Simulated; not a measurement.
## LuBRh3 (Pm-3m): heat capacity C_V against temperature, fitted and tested on a withheld row

System: LuBRh3 (Pm-3m), 1 Lu, 1 B and 3 Rh in the cell. Cell as run: a = 4.121, b = 4.121, c = 4.121 Å, angles 90.0, 90.0, 90.0°, 5 atoms. From the study “LuBRh3 (Pm-3m): phonons and vibrational spectra”.

Method: DFT PBEsol, scalar-relativistic, plane waves, PAW; PAW set soft_1. Settings shared by all rows: cutoff 420 eV, 12×12×12 k-mesh, 2×2×2 q-mesh, Methfessel-Paxton occupations, smearing width 0.2 eV, PAW set soft 1. The program's warnings: eigensolver not converged. The q mesh stands for a supercell only 8.2 Å across, so branches between the solved wavevectors are rough. The phonon runs are without spin polarisation, although the cell has an odd electron count. Spin-orbit coupling is left out, which can matter for the heavy elements here. A phonon run warned that its eigensolver left some bands unconverged in a pass. These are harmonic frequencies at zero temperature: anharmonic shifts, linewidths and thermal expansion are left out.

Harmonic thermodynamic functions per atom, from the density of states. Interpolated from a 2×2×2 q mesh, rough between the solved points.

The table, with one value held back:

```csv
temperature (K),heat capacity C_V (J/mol-atom/K)
0,0.00
50,6.58
100,14.21
200,19.37
300,21.64
400,22.84
500,?
600,23.90
700,24.16
800,24.34
900,24.46
1000,24.55
```

What heat capacity C_V should the row at temperature = 500 K hold? Fit a suitable law to the other rows.

**Law.** At high temperature the harmonic heat capacity approaches 3R as C_V = 3R (1 − Θ²/20T² + b/T⁴), a parabola in 1/T², with Θ the second-moment Debye temperature. Only rows above 0.85 × 3R are used. In symbols, C_V = c0 + c1 w + c2 w², w = 10⁴/T², with heat capacity C_V in J/mol-atom/K.

**Fit.** Least squares on 7 rows gives c0 = 24.9191, c1 = -38.4663 and c2 = 80.76.

```csv
temperature (K),w,computed,fit,computed − fit
300,0.11111,21.64,21.642,-0.002
400,0.0625,22.84,22.830,0.010
600,0.027778,23.90,23.913,-0.013
700,0.020408,24.16,24.168,-0.008
800,0.015625,24.34,24.338,0.002
900,0.012346,24.46,24.457,0.003
1000,0.01,24.55,24.543,0.007
```

The intercept, 24.92, stands against 3R = 24.94 J/(mol K). From the linear term, Θ = √(−20 × 10⁴ c1 / c0) = 556 K.

**Prediction.** At temperature = 500 K, w = 0.04, so the law predicts 23.510 J/mol-atom/K. The computed value is 23.50 J/mol-atom/K, 0.010 below the prediction (under 0.1 % of it). The row lies between fitted rows, so this is an interpolation. The miss is 1.3 times the rms residual of the fit, 0.008.

Measured cost: 12 min on 4 threads of Arm Neoverse V2, shared host (DFPT phonons, PBEsol, LuBRh3, 5 atoms, k-mesh 12×12×12, cutoff 420 eV, q-mesh 2×2×2).

[Logs are printed without paths, hosts, clocks, repeated set-up lines and the standing remarks that a program may print on its own settings, such as how far it seeks lower states.]

[Hosts, paths, dates, database ids (printed as entryN), source tags and the programs' standing remarks are cut or masked in the printed files.]
